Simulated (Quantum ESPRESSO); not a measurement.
# MnGa: parallel and opposed starts

Wanted: the moments of MnGa and the energy of each order that was tried.

Main program and level: Quantum ESPRESSO 7.5; PBE; plane waves with GBRV 1.5 PBE potentials, no spin-orbit coupling.

Report form: the programs' logs are mostly left out.

### Step 1. Set-up

It takes space group P-6m2 (No. 187, hexagonal). The conventional cell has a = 2.747 Å, b = 2.747 Å, c = 4.119 Å, α = 90.00°, β = 90.00°, γ = 120.00°. Mn has 6 Ga at 2.60 Å and 6 Mn at 2.75 Å nearest. Ga has 6 Mn at 2.60 Å and 6 Ga at 2.75 Å nearest. Farther neighbours are not listed.

Coordinates:

```cif
data_structure
_symmetry_space_group_name_H-M 'P-6m2'
_symmetry_Int_Tables_number 187
_cell_length_a 2.7474
_cell_length_b 2.7474
_cell_length_c 4.1188
_cell_angle_alpha 90.000
_cell_angle_beta 90.000
_cell_angle_gamma 120.000
_cell_volume 26.92
loop_
_atom_site_label
_atom_site_type_symbol
_atom_site_symmetry_multiplicity
_atom_site_Wyckoff_symbol
_atom_site_fract_x
_atom_site_fract_y
_atom_site_fract_z
_atom_site_occupancy
Mn1 Mn 1 a 0.00000 0.00000 0.00000 1
Ga1 Ga 1 d 0.33333 0.66667 0.50000 1
```

The cell comes from Materials Project 2023-11-01, a database of computed structures, and need not be the stable phase.

### Step 2. Run 1 (ferro +)

The signs are those of the starting moments on the seeded atoms, the atoms that are given a moment.

ASE passes magmoms on as starting_magnetization. pw.x reads values of 1 or more as Bohr magnetons; where all are smaller, it reads them as fractions of the valence charge.

Input file pw.py:

```python
from ase import Atoms
from ase.calculators.espresso import Espresso, EspressoProfile

atoms = Atoms(['Mn', 'Ga'],
    cell=[[2.7474043, 0.0, 0.0],
         [-1.37370215, 2.37932191, 0.0],
         [0.0, 0.0, 4.118838]],
    scaled_positions=[[0.0, 0.0, 0.0],
         [0.33333333, 0.66666667, 0.5]],
    pbc=True,
    magmoms=[3.5, 0.0])
input_data = {
    'control': {'calculation': 'scf', 'prefix': 'pwscf', 'outdir': './tmp', 'disk_io': 'nowf'},
    'system': {'ecutwfc': 40.0, 'ecutrho': 280.0, 'nbnd': 26, 'occupations': 'smearing', 'smearing': 'fd', 'degauss': 0.00999582, 'nspin': 2},
    'electrons': {'conv_thr': 4e-09, 'electron_maxstep': 150, 'mixing_beta': 0.3},
}
atoms.calc = Espresso(
    profile=EspressoProfile(command='mpirun -n 2 pw.x -nk 2', pseudo_dir='pseudo'),
    pseudopotentials={'Ga': 'ga_pbe_v1.4.uspp.F.UPF', 'Mn': 'mn_pbe_v1.5.uspp.F.UPF'},
    input_data=input_data,
    kpts=(12, 12, 12),
    koffset=(0, 0, 0))
energy = atoms.get_potential_energy(force_consistent=True)
print(f'free energy: {energy:.6f} eV')
print('site moments (muB):', atoms.get_magnetic_moments().round(3))
```

On the command line:

```bash
$ OMP_NUM_THREADS=1 python3 pw.py > pw.log
```

Run time: 29 s. Hardware: 2 MPI ranks of Intel Xeon 6975P-C (Granite Rapids), shared host; peak memory 0.33 GiB; 57 s of CPU time.

Spin moment in the atom's sphere by atom:

| atom | spin moment in the atom's sphere (μB) |
| --- | --- |
| Mn1 | 2.19 |
| Ga2 | -0.08 |

Numbers from this step:

```yaml
smearing_term_ts: 0.09807 eV
magnetization: 2.091 μB
absolute_magnetization: 2.399 μB
final_state: ferromagnetic
```

### Step 3. Run 2, typed as antiferro q=(0,1/2,0) +−

This order needs a doubled cell of 4 atoms. The wavevector q is in fractions of the reciprocal vectors of the crystal's primitive cell, as the cells of these inputs are built from it; moments change sign between cells as cos(2π q·R).

Input file pw.py:

```python
from ase import Atoms
from ase.calculators.espresso import Espresso, EspressoProfile

atoms = Atoms(['Mn', 'Mn', 'Ga', 'Ga'],
    cell=[[2.7474043, 0.0, 0.0],
         [-2.7474043, 4.75864383, 0.0],
         [0.0, 0.0, 4.118838]],
    scaled_positions=[[0.0, 0.0, 0.0],
         [0.0, 0.5, 0.0],
         [0.33333333, 0.33333334, 0.5],
         [0.33333333, 0.83333334, 0.5]],
    pbc=True,
    magmoms=[3.5, -3.5, 0.0, 0.0])
input_data = {
    'control': {'calculation': 'scf', 'prefix': 'pwscf', 'outdir': './tmp', 'disk_io': 'nowf'},
    'system': {'ecutwfc': 40.0, 'ecutrho': 280.0, 'nbnd': 44, 'occupations': 'smearing', 'smearing': 'fd', 'degauss': 0.00999582, 'nspin': 2},
    'electrons': {'conv_thr': 8e-09, 'electron_maxstep': 150, 'mixing_beta': 0.3},
}
atoms.calc = Espresso(
    profile=EspressoProfile(command='mpirun -n 2 pw.x -nk 2', pseudo_dir='pseudo'),
    pseudopotentials={'Ga': 'ga_pbe_v1.4.uspp.F.UPF', 'Mn': 'mn_pbe_v1.5.uspp.F.UPF'},
    input_data=input_data,
    kpts=(12, 6, 12),
    koffset=(0, 0, 0))
energy = atoms.get_potential_energy(force_consistent=True)
print(f'free energy: {energy:.6f} eV')
print('site moments (muB):', atoms.get_magnetic_moments().round(3))
```

On the command line:

```bash
$ OMP_NUM_THREADS=1 python3 pw.py > pw.log
```

Elapsed: 3 min, on 2 MPI ranks; peak memory 0.68 GiB.

Spin moment in the atom's sphere by atom:

```csv
atom,spin moment in the atom's sphere (μB)
Mn1,2.38
Mn2,-2.38
Ga3,0.03
Ga4,-0.03
```

This step gave:

* smearing term TS: 0.2278 eV
* magnetization: 0 μB
* absolute magnetization: 5.207 μB
* final state: antiferromagnetic

### Step 4. Start 3: antiferro q=(0,0,1/2) +−

This order needs a doubled cell of 4 atoms.

pw.py: that of step 3 with these lines changed.

```diff
@@ -5,8 +5,8 @@
     cell=[[2.7474043, 0.0, 0.0],
-         [-2.7474043, 4.75864383, 0.0],
-         [0.0, 0.0, 4.118838]],
+         [-1.37370215, 2.37932191, 0.0],
+         [0.0, 0.0, 8.237676]],
     scaled_positions=[[0.0, 0.0, 0.0],
-         [0.0, 0.5, 0.0],
-         [0.33333333, 0.33333334, 0.5],
-         [0.33333333, 0.83333334, 0.5]],
+         [0.0, 0.0, 0.5],
+         [0.33333333, 0.66666667, 0.25],
+         [0.33333333, 0.66666667, 0.75]],
     pbc=True,
@@ -22,3 +22,3 @@
     input_data=input_data,
-    kpts=(12, 6, 12),
+    kpts=(12, 12, 6),
     koffset=(0, 0, 0))
```

On the command line:

```bash
$ OMP_NUM_THREADS=1 python3 pw.py > pw.log
```

Elapsed: 83 s, on 2 MPI ranks; peak memory 0.48 GiB; 2.8 min of CPU time.

Spin moment in the atom's sphere by atom:

```
atom  spin moment in the atom's sphere (μB)
 Mn1                                   2.25
 Mn2                                  -2.25
 Ga3                                   0.00
 Ga4                                   0.00
```

Read from the output:

* smearing term TS: 0.2238 eV
* magnetization: 0 μB
* absolute magnetization: 4.858 μB
* final state: antiferromagnetic

### Step 5. Run 4 (antiferro q=(0,1/2,1/2) +−)

The cell is doubled to 4 atoms to hold this order.

pw.py: that of step 4 with these lines changed.

```diff
@@ -5,8 +5,8 @@
     cell=[[2.7474043, 0.0, 0.0],
-         [-1.37370215, 2.37932191, 0.0],
-         [0.0, 0.0, 8.237676]],
+         [-2.7474043, 4.75864383, 0.0],
+         [-1.37370215, 2.37932191, 4.118838]],
     scaled_positions=[[0.0, 0.0, 0.0],
-         [0.0, 0.0, 0.5],
-         [0.33333333, 0.66666667, 0.25],
-         [0.33333333, 0.66666667, 0.75]],
+         [0.0, 0.5, 0.0],
+         [0.33333333, 0.08333333, 0.5],
+         [0.33333333, 0.58333333, 0.5]],
     pbc=True,
@@ -22,3 +22,3 @@
     input_data=input_data,
-    kpts=(12, 12, 6),
+    kpts=(12, 6, 12),
     koffset=(0, 0, 0))
```

On the command line:

```bash
$ OMP_NUM_THREADS=1 python3 pw.py > pw.log
```

Run time: 3.2 min. Hardware: 2 MPI ranks; peak memory 0.65 GiB; 6.3 min of CPU time.

This step gave:

```yaml
smearing_term_ts: 0.2586 eV
magnetization: 0 μB
absolute_magnetization: 4.83 μB
final_state: antiferromagnetic
largest_moment: 2.228 μB
```

### Step 6. Start 5: no spin polarisation

Input file pw.py:

```python
from ase import Atoms
from ase.calculators.espresso import Espresso, EspressoProfile

atoms = Atoms(['Mn', 'Ga'],
    cell=[[2.7474043, 0.0, 0.0],
         [-1.37370215, 2.37932191, 0.0],
         [0.0, 0.0, 4.118838]],
    scaled_positions=[[0.0, 0.0, 0.0],
         [0.33333333, 0.66666667, 0.5]],
    pbc=True)
input_data = {
    'control': {'calculation': 'scf', 'prefix': 'pwscf', 'outdir': './tmp', 'disk_io': 'nowf'},
    'system': {'ecutwfc': 40.0, 'ecutrho': 280.0, 'nbnd': 24, 'occupations': 'smearing', 'smearing': 'fd', 'degauss': 0.00999582},
    'electrons': {'conv_thr': 4e-09, 'electron_maxstep': 150, 'mixing_beta': 0.3},
}
atoms.calc = Espresso(
    profile=EspressoProfile(command='mpirun -n 2 pw.x -nk 2', pseudo_dir='pseudo'),
    pseudopotentials={'Ga': 'ga_pbe_v1.4.uspp.F.UPF', 'Mn': 'mn_pbe_v1.5.uspp.F.UPF'},
    input_data=input_data,
    kpts=(12, 12, 12),
    koffset=(0, 0, 0))
energy = atoms.get_potential_energy(force_consistent=True)
print(f'free energy: {energy:.6f} eV')
```

On the command line:

```bash
$ OMP_NUM_THREADS=1 python3 pw.py > pw.log
```

It took 13 s on 2 MPI ranks; peak memory 0.28 GiB.

This step gave:

```
smearing term TS : 0.1864 eV
final state      : non-magnetic (no spin polarisation)
```

### Step 7. A faulty input

One input was spoiled on purpose, to see how the program answers.

Input file pw.in:

```
&CONTROL
  calculation = 'scf'
  prefix = 'pwscf'
  outdir = './tmp'
  pseudo_dir = './pseudo'
  disk_io = 'nowf'
/
&SYSTEM
  ibrav = 0
  nat = 2
  ntyp = 2
  encut = 500
  ecutwfc = 40
  ecutrho = 280
  nbnd = 26
  occupations = 'smearing'
  smearing = 'fd'
  degauss = 0.00999582
  nspin = 2
  starting_magnetization(1) = 0.2333
  starting_magnetization(2) = 0
/
&ELECTRONS
  conv_thr = 4d-09
  electron_maxstep = 60
  mixing_beta = 0.3
/
ATOMIC_SPECIES
Mn     54.9380 mn_pbe_v1.5.uspp.F.UPF
Ga     69.7230 ga_pbe_v1.4.uspp.F.UPF
CELL_PARAMETERS angstrom
   2.7474042958    0.0000000000    0.0000000000
  -1.3737021479    2.3793219146    0.0000000000
   0.0000000000    0.0000000000    4.1188380000
ATOMIC_POSITIONS crystal
Mn      0.0000000000    0.0000000000    0.0000000000
Ga      0.3333333300    0.6666666700    0.5000000000
K_POINTS automatic
12 12 12 0 0 0
```

On the command line:

```bash
$ OMP_NUM_THREADS=1 mpirun -n 2 pw.x -nk 2 -in pw.in > pw.out
```

Wall time 0.7 s (2 MPI ranks); peak memory 0.05 GiB.

The program refused the input before any cycle.

The program's message: “read_namelists (1): bad line in namelist &system: " encut = 500" (error could be in the previous line)”

The fault put into the input: a keyword of another program.

### Step 8. Energies of the orders

An order is kept where moments of 0.15 μB or more survive with the typed signs; meshes match where a doubled cell samples the same k points as the first cell.

Orders:

```
                     start        final state  typed order kept  energy over the lowest (meV a seeded atom)  largest site moment (μB)  net moment (μB a cell of the first run)  mesh matched  CPU time (s)
                   ferro +      ferromagnetic               yes                                           0                     2.188                                    2.091           yes         57.12
  antiferro q=(0,1/2,0) +-  antiferromagnetic               yes                                       6.041                      2.38                                        0           yes         358.3
  antiferro q=(0,0,1/2) +-  antiferromagnetic               yes                                       5.078                     2.247                                        0           yes         165.4
antiferro q=(0,1/2,1/2) +-  antiferromagnetic               yes                                       46.75                     2.228                                        0           yes         378.5
      no spin polarisation       non-magnetic                 -                                       250.2                         0                                        0           yes            25
```

### Step 9. What came out

* lowest state found: ferromagnetic (from ferro +)
* largest site moment: 2.19 μB
* next state with moments: antiferromagnetic, 5.08 meV a seeded atom higher
* state without moments: 250 meV a seeded atom higher

In words: Forming the moments gains more than four times the spread of the orders, as local moments do. The smearing terms TS of the orders run from 98 to 129 meV a seeded atom, so the differences would change at a smaller width: an order with a larger TS is lowered more by the smearing. Only these 5 starts were compared; other wavevectors, canted and longer-period orders were not. Energies are free energies at an electronic temperature of 1580 K, which lowers moments and differences where the moments are itinerant.

[Logs and program files are shortened in this print: banners, set-up blocks, solver, clock and traceback lines can be left out without a mark of their own.]

[Logs are printed without paths, hosts, clocks, repeated set-up lines and the standing remarks that a program may print on its own settings, such as how far it seeks lower states.]

[Hosts, paths, dates, database ids (printed as entryN), source tags and the programs' standing remarks are cut or masked in the printed files.]

[Where a cell is said to come from a database of computed structures, the database is the Materials Project.]
